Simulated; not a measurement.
# Magnetic state of EuClF from several starts

Wanted: the moments of EuClF and the energy of each order that was tried.

Calculated with an electronic-structure code; PBE with U = 4.8 eV on Eu f; plane-wave spin-polarised DFT, collinear, default PAW files, self-consistent single point.

**1. The starting structure**

The structure is tetragonal, space group P4/nmm (No. 129). Conventional cell: a = 4.084 Å, b = 4.084 Å, c = 6.979 Å, α = 90.00°, β = 90.00°, γ = 90.00°. Nearest to Eu lie 4 F at 2.50 Å and 6 Cl at 3.06 to 3.91 Å. Nearest to Cl lie 6 Eu at 3.06 to 3.91 Å. Nearest to F lie 4 Eu at 2.50 Å. Farther neighbours and most contacts between anions are not listed.

**2. Order 1, typed as ferro ++**

A self-consistent run from these starting moments shows which magnetic state they lead to.

All moments start parallel, the simplest order.

input.yaml

```yaml
crystal:
  lattice:
    - [4.08367072, 0.0, 0.0]
    - [0.0, 4.08367072, 0.0]
    - [0.0, 0.0, 6.97853229]
  atoms:
    - { symbol: Eu, position: [0.0, 0.5, 0.79401802], spin: 7.0 }
    - { symbol: Eu, position: [0.5, 0.0, 0.20598198], spin: 7.0 }
    - { symbol: Cl, position: [0.0, 0.5, 0.35500378] }
    - { symbol: Cl, position: [0.5, 0.0, 0.64499622] }
    - { symbol: F, position: [0.0, 0.0, 0.0] }
    - { symbol: F, position: [0.5, 0.5, 0.0] }
magnetization:
  spin_polarized: true
kpoints:
  mp_grid: { grid: [6, 6, 4] }
hamiltonian:
  xc: pbe
  hubbard: { sites: [{ species: Eu, l: f, u_eff: 4.8 }] }
scf:
  occupations: { method: fermi_dirac, width: 0.1 }
checkpoint:
  write: ground.run
  compress: false
  write_wavefunctions: false
  write_every: 100000
```

Started as:

```sh
$ dft run input.yaml --threads 8 --pin off --max-ram 15360MiB --backend cpu --events-out ev --progress --plain --runs-dir out
```

Numbers of over 12 decimals in the logs are rounded to 6 here.

Log:

```text
Eu: projections on atomic orbitals take those of the free atom [Kr 4d10] 4f7 5s2 5p6 5d0 6s2, of charge +0.00 (hamiltonian.pseudopotentials.projection_atoms); the dataset's partial waves leave at most 1.0e-3 of an orbital's norm unspanned inside its sphere
Cl: projections on atomic orbitals take those of the free atom [Ne] 3s2 3p5, of charge +0.00 (hamiltonian.pseudopotentials.projection_atoms); the dataset's partial waves leave at most 2.1e-7 of an orbital's norm unspanned inside its sphere
F: projections on atomic orbitals take those of the free atom [He] 2s2 2p5, of charge +0.00 (hamiltonian.pseudopotentials.projection_atoms); the dataset's partial waves leave at most 1.6e-8 of an orbital's norm unspanned inside its sphere
Engine: dft, x86_64-unknown-linux-gnu
Pseudopotentials: kind: paw
Pseudopotential: Eu, paw, valence charge 17, recommended cutoff 420 eV (normal), Eu.paw
Pseudopotential: Cl, paw, valence charge 7, recommended cutoff 420 eV (normal), Cl.paw
Pseudopotential: F, paw, valence charge 7, recommended cutoff 420 eV (normal), F.paw
Functional definition: PBE
  parameter kappa = 0.804
  parameter beta = 0.066725
  exchange = pbe_x(kappa = kappa, mu = beta*pi^2/3)
  correlation = pbe_c(beta = beta)
Crystal: 6 atoms, lattice volume = 116.377 Å³
Basis set: ecut = 420 eV, 2303 PW (Γ)
Bands: 49, of which v1, the nominal top of the filled ones, is band 31 counted from 1 (30 counted from 0)
Symmetry: 16 space group operations
Space group: P4/nmm (ITA 129), of the structure as read, at distance tolerance 4.9e-5 Å
Magnetic group: BNS 129.411 (UNI 1071), of the structure as read, at distance tolerance 4.9e-5 Å
k-points: 30 of 144
Non-local potential: Eu, projectors of the file, l = 0: 3, l = 1: 2, l = 2: 2, l = 3: 3
Non-local potential: Cl, projectors of the file, l = 0: 2, l = 1: 2, l = 2: 2
Non-local potential: F, projectors of the file, l = 0: 2, l = 1: 2, l = 2: 1
PAW form: soft (Blöchl's): semilocal exchange-correlation on the pseudo side does not see the compensation charge
PAW one-centre angular grid: Eu, 590 points (default); XC on 64 Gauss nodes
PAW one-centre angular grid: Cl, 110 points (default); XC on 64 Gauss nodes
PAW one-centre angular grid: F, 110 points (default); XC on 64 Gauss nodes
Initial density: superposition of atomic densities (chi_scale 0.1, normalization cell, long waves kept whole (reshape's long-wave potential 1.12 eV rms))
Initial wavefunctions: pseudopotential atomic-orbital guess
Functional: x = pbe(κ = 0.804, μ = 0.219515), c = pbe(β = 0.066725)
SCF iter   1: F=—  HF=-21318.528781 eV  |F-HF|=—  |Δ(HF+E_count)|=         —  Δρ=5.86e-2 (↑5.86e-2 ↓3.53e-2)  dr2=7.20e0  dr2_m=1.14e0  M=13.955 μB ∫|m|=14.056 μB  β_m=0.30  ethr=3.10e-3  ⟨swp⟩=6.2  Hψ=11724  notcnv=0  defer=22
preconditioner: auto → Kerker (q_TF=auto, 2.456 Å⁻¹)  [metal: Δε(μ)=0.087 eV  Ē_g=14.877 eV  σ=0.100 eV  W_gap=0.21  n_scr=36 (ndim 8)  ℏωp=26.2 eV  f_vac=0.000  D(μ)=0.44/eV (n_scr^D=0)]
spin=Collinear: Kerker preconditioning applied to the charge; magnetization (m = ρ↑ − ρ↓) channel mixes plain (no charge-response kernel on spin).
SCF iter   2: F=—  HF=-21319.164947 eV  |F-HF|=—  |Δ(HF+E_count)|=   6.36e-1  Δρ=3.83e-2 (↑3.83e-2 ↓2.47e-2)  dr2=4.02e0  dr2_m=5.05e-1  M=13.987 μB ∫|m|=14.100 μB  β_m=0.53  ethr=3.10e-3  ⟨swp⟩=3.3  Hψ=6183  notcnv=0
SCF iter   3: F=—  HF=-21321.436282 eV  |F-HF|=—  |Δ(HF+E_count)|=    2.27e0  Δρ=1.52e-2 (↑1.52e-2 ↓8.10e-3)  dr2=1.06e0  dr2_m=4.47e-2  M=14.000 μB ∫|m|=14.162 μB  β_m=0.63  ethr=3.10e-3  ⟨swp⟩=3.0  Hψ=7612  notcnv=0  defer=1
SCF iter   4: F=—  HF=-21321.592684 eV  |F-HF|=—  |Δ(HF+E_count)|=   1.56e-1  Δρ=5.62e-3 (↑5.62e-3 ↓4.13e-3)  dr2=2.18e-1  dr2_m=8.27e-3  M=14.000 μB ∫|m|=14.155 μB  β_m=0.78  ethr=1.70e-3  ⟨swp⟩=3.8  Hψ=7713  notcnv=0
SCF iter   5: F=—  HF=-21321.622885 eV  |F-HF|=—  |Δ(HF+E_count)|=   3.02e-2  Δρ=1.96e-3 (↑1.96e-3 ↓1.87e-3)  dr2=8.77e-2  dr2_m=1.66e-4  M=14.000 μB ∫|m|=14.148 μB  β_m=0.89  ethr=3.51e-4  ⟨swp⟩=2.3  Hψ=4791  notcnv=0
SCF iter   6: F=—  HF=-21321.609529 eV  |F-HF|=—  |Δ(HF+E_count)|=   1.34e-2  Δρ=1.27e-3 (↑1.27e-3 ↓7.35e-4)  dr2=1.53e-2  dr2_m=2.28e-4  M=14.000 μB ∫|m|=14.146 μB  β_m=0.95  ethr=1.42e-4  ⟨swp⟩=3.1  Hψ=5661  notcnv=0
SCF iter   7: F=—  HF=-21321.607263 eV  |F-HF|=—  |Δ(HF+E_count)|=   2.27e-3  Δρ=6.31e-4 (↑6.31e-4 ↓5.29e-4)  dr2=3.32e-3  dr2_m=2.46e-5  M=14.000 μB ∫|m|=14.147 μB  β_m=0.97  ethr=2.46e-5  ⟨swp⟩=2.8  Hψ=5188  notcnv=0
SCF iter   8: F=—  HF=-21321.607446 eV  |F-HF|=—  |Δ(HF+E_count)|=   1.83e-4  Δρ=6.09e-4 (↑6.09e-4 ↓5.62e-4)  dr2=1.41e-3  dr2_m=6.52e-6  M=14.000 μB ∫|m|=14.148 μB  β_m=0.88  ethr=5.35e-6  ⟨swp⟩=2.0  Hψ=4381  notcnv=0
SCF iter   9: F=—  HF=-21321.607268 eV  |F-HF|=—  |Δ(HF+E_count)|=   1.78e-4  Δρ=1.95e-4 (↑1.95e-4 ↓1.76e-4)  dr2=9.82e-5  dr2_m=1.48e-6  M=14.000 μB ∫|m|=14.148 μB  β_m=0.90  ethr=2.28e-6  ⟨swp⟩=2.0  Hψ=4243  notcnv=0
SCF iter  10: F=—  HF=-21321.607375 eV  |F-HF|=—  |Δ(HF+E_count)|=   1.07e-4  Δρ=7.24e-5 (↑7.24e-5 ↓4.11e-5)  dr2=1.50e-5  dr2_m=8.07e-7  M=14.000 μB ∫|m|=14.148 μB  β_m=0.95  ethr=1.58e-7  ⟨swp⟩=2.0  Hψ=4676  notcnv=0
Initial density: handed on by an earlier stage of this run
iter 1 solved again at ethr=4.37e-8 eV; its pass at ethr=1.61e-6 eV (dr2=2.71e-5 eV) is discarded
SCF iter   1: F=—  HF=-21321.607377 eV  |F-HF|=—  |Δ(HF+E_count)|=         —  Δρ=7.54e-5 (↑7.54e-5 ↓4.10e-5)  dr2=1.57e-5  dr2_m=8.95e-7  M=14.000 μB ∫|m|=14.148 μB  ethr=4.37e-8  ⟨swp⟩=2.2  Hψ=21069  notcnv=0
iteration 1: the SCF starts in the orbital order of the open f shells that the search before it chose, by its bands or by converging an SCF in each of two, with that order's moments; no other order was found more than 0.2 meV higher (one found slightly lower counts as degenerate)
preconditioner: auto → Resta (q_TF=auto, 2.456 Å⁻¹)  ε∞=4.0  [insulator: Δε(μ)=2.748 eV  Ē_g=15.206 eV  σ=0.100 eV  W_gap=1.00  n_scr=36 (ndim 8)  ℏωp=26.2 eV  f_vac=0.012  D(μ)=0.00/eV (n_scr^D=0)  ε∞_Penn≈4.0]
spin=Collinear: Resta preconditioning applied to the charge; magnetization (m = ρ↑ − ρ↓) channel mixes plain (no charge-response kernel on spin).
SCF iter   2: F=—  HF=-21321.607404 eV  |F-HF|=—  |Δ(HF+E_count)|=   2.68e-5  Δρ=9.42e-5 (↑9.42e-5 ↓2.72e-5)  dr2=1.50e-5  dr2_m=1.59e-6  M=14.000 μB ∫|m|=14.148 μB  β_m=0.30  ethr=2.54e-8  ⟨swp⟩=2.0  Hψ=4800  notcnv=0
SCF iter   3: F=—  HF=-21321.607398 eV  |F-HF|=—  |Δ(HF+E_count)|=   5.93e-6  Δρ=2.86e-5 (↑2.86e-5 ↓1.42e-5)  dr2=2.53e-6  dr2_m=8.81e-8  M=14.000 μB ∫|m|=14.148 μB  β_m=0.35  ethr=2.41e-8  ⟨swp⟩=2.1  Hψ=3576  notcnv=0
SCF iter   4: F=—  HF=-21321.607397 eV  |F-HF|=—  |Δ(HF+E_count)|=   6.73e-7  Δρ=7.18e-6 (↑6.16e-6 ↓7.18e-6)  dr2=2.99e-7  dr2_m=2.68e-9  M=14.000 μB ∫|m|=14.148 μB  β_m=0.56  ethr=4.09e-9  ⟨swp⟩=2.1  Hψ=4130  notcnv=0
SCF iter   5: F=-21321.607397 eV  HF=-21321.607397 eV  |F-HF|=9.58e-9  |Δ(HF+E_count)|=   4.65e-8  Δρ=2.50e-6 (↑2.50e-6 ↓1.82e-6)  dr2=1.67e-8  dr2_m=1.53e-9  M=14.000 μB ∫|m|=14.148 μB  ethr=1.61e-10  ⟨swp⟩=5.8  Hψ=10617  notcnv=0
SCF 1 converged in 5 iterations: F = -21321.607397 eV  dr2 = 1.67e-8
  greatest PAW one-centre occupation: 1.000 electrons in one spin orbital (limit 2), on the Eu atom at site 1 (counted from 0), in its partial waves of l = 0
SCF converged after 15 iterations (10 of them in the search for the orbital order of the open f shells)
Magnetization: 14.0000 μB (38.0000 up, 24.0000 down)
Absolute magnetization: 14.1482 μB (∫|ρ↑−ρ↓|, with the PAW one-centre terms)
Spin contamination: 0.0116 ħ² per cell (⟨S²⟩ above its minimum at these occupations)
Per-site moments (μB) at R_I (Å): [(6.750027, 1.030041), (6.750027, 1.030041), (-0.013195, 1.263766), (-0.013195, 1.263766), (-0.0083397, 1.030041), (-0.0083397, 1.030041)]
Free energy (F): -21321.607397 eV
Harris-Foulkes:  -21321.607397 eV  (|F-HF|=9.58e-9)
Internal energy: -21321.607396 eV  (E = F + TS)
E sigma→0 (E₀):  -21321.607397 eV
Entropy (-TS):   -0.000001 eV (-0.000 meV/atom)
Fermi energy:    10.663445 eV
--- Per-component energies (eV) ---
  E_band       = -59.628425
  E_kinetic    = 1437.653822
  E_local      = -5881.061573  (includes V_loc(G=0)·N_el)
  E_nonlocal   = 1171.529415
  E_hartree    = 2343.410773
  E_xc         = -729.173708
  E_vxc        = -855.621540  (∫ρ·V_xc dr)
  E_hubbard    = 0.166798  (on-site DFT+U / exact-exchange correction)
  E_vhub       = -33.285144  (the Hubbard potential's part of the band-sum identity)
  E_paw        = -14506.909999  (= ΣΔE_a)
  E_vpaw       = -585.668259  (= ΣTr[D̂ρ^β])
  E_aug_tail   = 0.004342  (compensation charges beyond the density's cutoff)
  E_ewald      = -5157.227265
  E_smearing   = -0.000001  (= −TS)
  E_closure    = 0.000000  (closes the sum)
  Σ components = -21321.607397   (vs F -21321.607397, Δ=0.00e0)
--- Band table (eV; the first three rows and the last of 60) ---
  k-point 0 ↑: bands = [... 27 lower, 8.8027, 8.8264, 8.8327, 8.8457, 8.8554, 8.8554, 8.8659, 8.9208, ... 14 higher]
  k-point 1 ↑: bands = [... 27 lower, 8.8183, 8.8194, 8.8316, 8.8368, 8.8615, 8.8638, 8.8638, 8.9143, ... 14 higher]
  k-point 2 ↑: bands = [... 27 lower, 8.8297, 8.8306, 8.8368, 8.8368, 8.8558, 8.8747, 8.8747, 8.9176, ... 14 higher]
  k-point 29 ↓: bands = [... 27 lower, 15.1927, 15.8907, 15.8907, 16.2462, 16.2462, 16.6268, 16.6268, 17.5115, ... 14 higher]
Occupation matrices written to <dir>
```

Wall time 11 s (8 threads of AMD EPYC 7R43, shared host); peak memory 0.79 GiB.

The column dr2 measures how far the density is from self-consistency, as an energy; F and HF (Harris–Foulkes) agree once it is small.

Site moment by atom:

| atom | site moment (μB) |
| --- | --- |
| Eu1 | 6.75 |
| Eu2 | 6.75 |
| Cl3 | -0.01 |
| Cl4 | -0.01 |
| F5 | -0.01 |
| F6 | -0.01 |

The run ends ferromagnetic, with moments up to 6.75 μB.

**3. Run 2 (antiferro +−)**

Now an order with opposed moments, at the same cutoff and smearing.

input.yaml: that of step 2 with these lines changed.

```diff
@@ -7,3 +7,3 @@
     - { symbol: Eu, position: [0.0, 0.5, 0.79401802], spin: 7.0 }
-    - { symbol: Eu, position: [0.5, 0.0, 0.20598198], spin: 7.0 }
+    - { symbol: Eu, position: [0.5, 0.0, 0.20598198], spin: -7.0 }
     - { symbol: Cl, position: [0.0, 0.5, 0.35500378] }
```

Log:

```text
[...]
Crystal: 6 atoms, lattice volume = 116.377 Å³
Basis set: ecut = 420 eV, 2303 PW (Γ)
Bands: 49, of which v1, the nominal top of the filled ones, is band 31 counted from 1 (30 counted from 0)
Symmetry: 8 space group operations
[...]
k-points: 30 of 144 (time reversal used)
[...]
Starting magnetic order: antiferromagnet; an inversion exchanges its spin sublattices: spin-degenerate at every k-point
[...]
SCF iter   1: F=—  HF=-21318.540351 eV  |F-HF|=—  |Δ(HF+E_count)|=         —  Δρ=4.83e-2 (↑4.83e-2 ↓4.82e-2)  dr2=7.20e0  dr2_m=1.14e0  M=0.000 μB ∫|m|=13.983 μB  β_m=0.30  ethr=3.10e-3  ⟨swp⟩=6.6  Hψ=12103  notcnv=0  defer=7
[...]
SCF iter   6: F=-21321.607852 eV  HF=-21321.607852 eV  |F-HF|=9.83e-9  |Δ(HF+E_count)|=   5.93e-8  Δρ=2.31e-6 (↑2.31e-6 ↓2.25e-6)  dr2=1.84e-8  dr2_m=2.29e-10  M=-0.000 μB ∫|m|=14.114 μB  ethr=1.61e-10  ⟨swp⟩=6.5  Hψ=9699  notcnv=0
SCF 1 converged in 6 iterations: F = -21321.607852 eV  dr2 = 1.84e-8
[...]
SCF converged after 14 iterations (8 of them in the search for the orbital order of the open f shells)
Magnetization: -0.0000 μB (31.0000 up, 31.0000 down)
Absolute magnetization: 14.1151 μB (∫|ρ↑−ρ↓|, with the PAW one-centre terms)
[...]
Per-site moments (μB) at R_I (Å): [(6.749818, 1.030041), (-6.749821, 1.030041), (0.00649634, 1.263766), (-0.00649602, 1.263766), (4.2022784663991896e-8, 1.030041), (4.2022784357116015e-8, 1.030041)]
Free energy (F): -21321.607852 eV
[...]
Internal energy: -21321.607851 eV  (E = F + TS)
E sigma→0 (E₀):  -21321.607851 eV
Entropy (-TS):   -0.000000 eV (-0.000 meV/atom)
Fermi energy:    10.717929 eV
[...]
--- Band table (eV; the first three rows and the last of 60) ---
  k-point 0 ↑: bands = [... 27 lower, 8.8590, 8.8590, 8.9179, 8.9179, 11.8960, 12.4961, 13.4466, 13.7681, ... 14 higher]
  k-point 1 ↑: bands = [... 27 lower, 8.8593, 8.8593, 8.9176, 8.9176, 12.0959, 12.9261, 13.4309, 13.8076, ... 14 higher]
  k-point 2 ↑: bands = [... 27 lower, 8.8596, 8.8596, 8.9173, 8.9173, 12.4754, 12.9279, 13.5356, 13.9388, ... 14 higher]
  k-point 29 ↓: bands = [... 27 lower, 8.8273, 8.8273, 8.8555, 8.9796, 14.3626, 14.6109, 14.6109, 14.8377, ... 14 higher]
Occupation matrices written to <dir>
```

It took 13 s on 8 threads; peak memory 0.8 GiB; 74 s of CPU time.

Site moment by atom:

| atom | site moment (μB) |
| --- | --- |
| Eu1 | 6.75 |
| Eu2 | -6.75 |
| Cl3 | 0.01 |
| Cl4 | -0.01 |
| F5 | 0.00 |
| F6 | 0.00 |

The run ends antiferromagnetic, with moments up to 6.75 μB, 0.0757 meV an atom below the first run in free energy.

**4. Start 3: antiferro q=(0,0,1/2) +−+−**

Wavevectors q are in fractions of the reciprocal vectors of the first cell as typed.

The cell is doubled to 12 atoms to hold this order.

input.yaml, the sections that differ from step 3:

```yaml
crystal:
  lattice:
    - [4.08367072, 0.0, 0.0]
    - [0.0, 4.08367072, 0.0]
    - [0.0, 0.0, 13.95706458]
  atoms:
    - { symbol: Eu, position: [0.0, 0.5, 0.39700901], spin: 7.0 }
    - { symbol: Eu, position: [0.0, 0.5, 0.89700901], spin: -7.0 }
    - { symbol: Eu, position: [0.5, 0.0, 0.10299099], spin: 7.0 }
    - { symbol: Eu, position: [0.5, 0.0, 0.60299099], spin: -7.0 }
    - { symbol: Cl, position: [0.0, 0.5, 0.17750189] }
    - { symbol: Cl, position: [0.0, 0.5, 0.67750189] }
    - { symbol: Cl, position: [0.5, 0.0, 0.32249811] }
    - { symbol: Cl, position: [0.5, 0.0, 0.82249811] }
    - { symbol: F, position: [0.0, 0.0, 0.0] }
    - { symbol: F, position: [0.0, 0.0, 0.5] }
    - { symbol: F, position: [0.5, 0.5, 0.0] }
    - { symbol: F, position: [0.5, 0.5, 0.5] }
kpoints:
  mp_grid: { grid: [6, 6, 2] }
# magnetization, hamiltonian, scf, checkpoint: as in step 3
```

Log:

```text
[...]
Crystal: 12 atoms, lattice volume = 232.753 Å³
Basis set: ecut = 420 eV, 4567 PW (Γ)
Bands: 94, of which v1, the nominal top of the filled ones, is band 62 counted from 1 (61 counted from 0)
Symmetry: 16 space group operations
[...]
k-points: 20 of 72
[...]
k-point 1 ↑: bands = [... 58 lower, 8.9187, 8.9187, 8.9463, 8.9463, 12.0323, 12.1802, 12.7928, 13.0854, ... 28 higher]
  k-point 2 ↑: bands = [... 58 lower, 8.9062, 8.9319, 8.9332, 8.9382, 12.3907, 12.9136, 13.1118, 13.1511, ... 28 higher]
  k-point 19 ↓: bands = [... 58 lower, 8.8602, 8.8602, 8.9792, 8.9792, 14.0736, 14.0736, 14.4704, 14.4704, ... 28 higher]
Occupation matrices written to <dir>
[key lines of the parts left out:]
SCF converged after 15 iterations (10 of them in the search for the orbital order of the open f shells)
Magnetization: -0.0000 μB (62.0000 up, 62.0000 down)
Free energy (F): -42643.216346 eV
Fermi energy:    10.715093 eV
```

Elapsed: 30 s, on 8 threads; peak memory 1.6 GiB; 2.9 min of CPU time.

Site moment by atom:

| atom | site moment (μB) |
| --- | --- |
| Eu1 | 6.75 |
| Eu2 | -6.75 |
| Eu3 | 6.75 |
| Eu4 | -6.75 |
| Cl5 | -0.01 |
| Cl6 | 0.01 |
| Cl7 | -0.01 |
| Cl8 | 0.01 |
| F9 | 0.00 |
| F10 | 0.00 |
| F11 | 0.00 |
| F12 | 0.00 |

The run ends antiferromagnetic, with moments up to 6.75 μB, 0.129 meV an atom below the first run in free energy.

(Part 1 of 2 ends here.)

[Logs and program files are shortened in this print: banners, set-up blocks, solver, clock and traceback lines can be left out without a mark of their own.]

[Logs are printed without paths, hosts, clocks, repeated set-up lines and the standing remarks that a program may print on its own settings, such as how far it seeks lower states.]

[Hosts, paths, dates, database ids (printed as entryN), source tags and the programs' standing remarks are cut or masked in the printed files.]

[Where a cell is said to come from a database of computed structures, the database is the Materials Project.]
